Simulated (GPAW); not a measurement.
Computed results, one entry a study.

```xyz
8
Lattice="10.790 0.000 0.000 0.000 3.820 0.000 0.000 0.000 4.380" Properties=species:S:1:pos:R:3 pbc="T T T" subject="How the form of the self-energy moves the gap of GeSe (Pnma)" method="DFT, PBE, plane waves, PAW (and 3 further levels or steps)" program="GPAW 26.7.0" settings_of_one_run="cutoff 450 eV, GPAW PAW setups 1.2.1 data release, 2×4×4 k-mesh, nbands 419" cost="6 runs, 18 min in all on 8 MPI ranks of Intel Xeon Platinum 8259CL at 2.50GHz (Skylake/Cascade Lake), shared host (the runs of this entry)" notes="The database entry behind the starting cell differs from later determinations by our own check (about 0.3 % short). The cell and positions come from the Crystallography Open Database and are kept as given unless a step says otherwise. Limits: no spin-orbit coupling. Bands and cutoff are finite, so the gap is not at the basis limit. The miss can reach some tenths of an eV and take either sign; the mesh is an error of its own. The program warns of a poor linear fit in the extrapolation of some level, so the extrapolated values are rough. The 2×4×4 mesh is coarse for this cell, which bears on the long-range parts of exchange and screening." g0w0_godby_needs_plasmon_pole="0.949 eV" one_shot_hse06="1.238 eV" g0w0_extrapolated_in_the_cutoff="1.119 eV" one_shot_hartree_fock="5.452 eV" g0w0_full_frequency_hilbert_transform="0.977 eV" known_limits="not at the basis limit; no spin-orbit coupling; coarse k mesh"
Ge    1.306    2.865    3.916
Ge    6.701    2.865    2.654
Ge    4.089    0.955    1.726
Ge    9.484    0.955    0.464
Se    9.193    2.865    2.177
Se    3.798    2.865    0.013
Se    6.992    0.955    4.367
Se    1.597    0.955    2.203
```

[Paths, hosts, dates, memory and timing lines, banners, echoed tables and standing remarks are left out of the program output.]

[Logs are printed without paths, hosts, clocks, repeated set-up lines and the standing remarks that a program may print on its own settings, such as how far it seeks lower states.]

[Runs of the session that timed out or met a known fault of the program may be left out.]

[Hosts, paths, dates, database ids (printed as entryN), source tags and the programs' standing remarks are cut or masked in the printed files.]
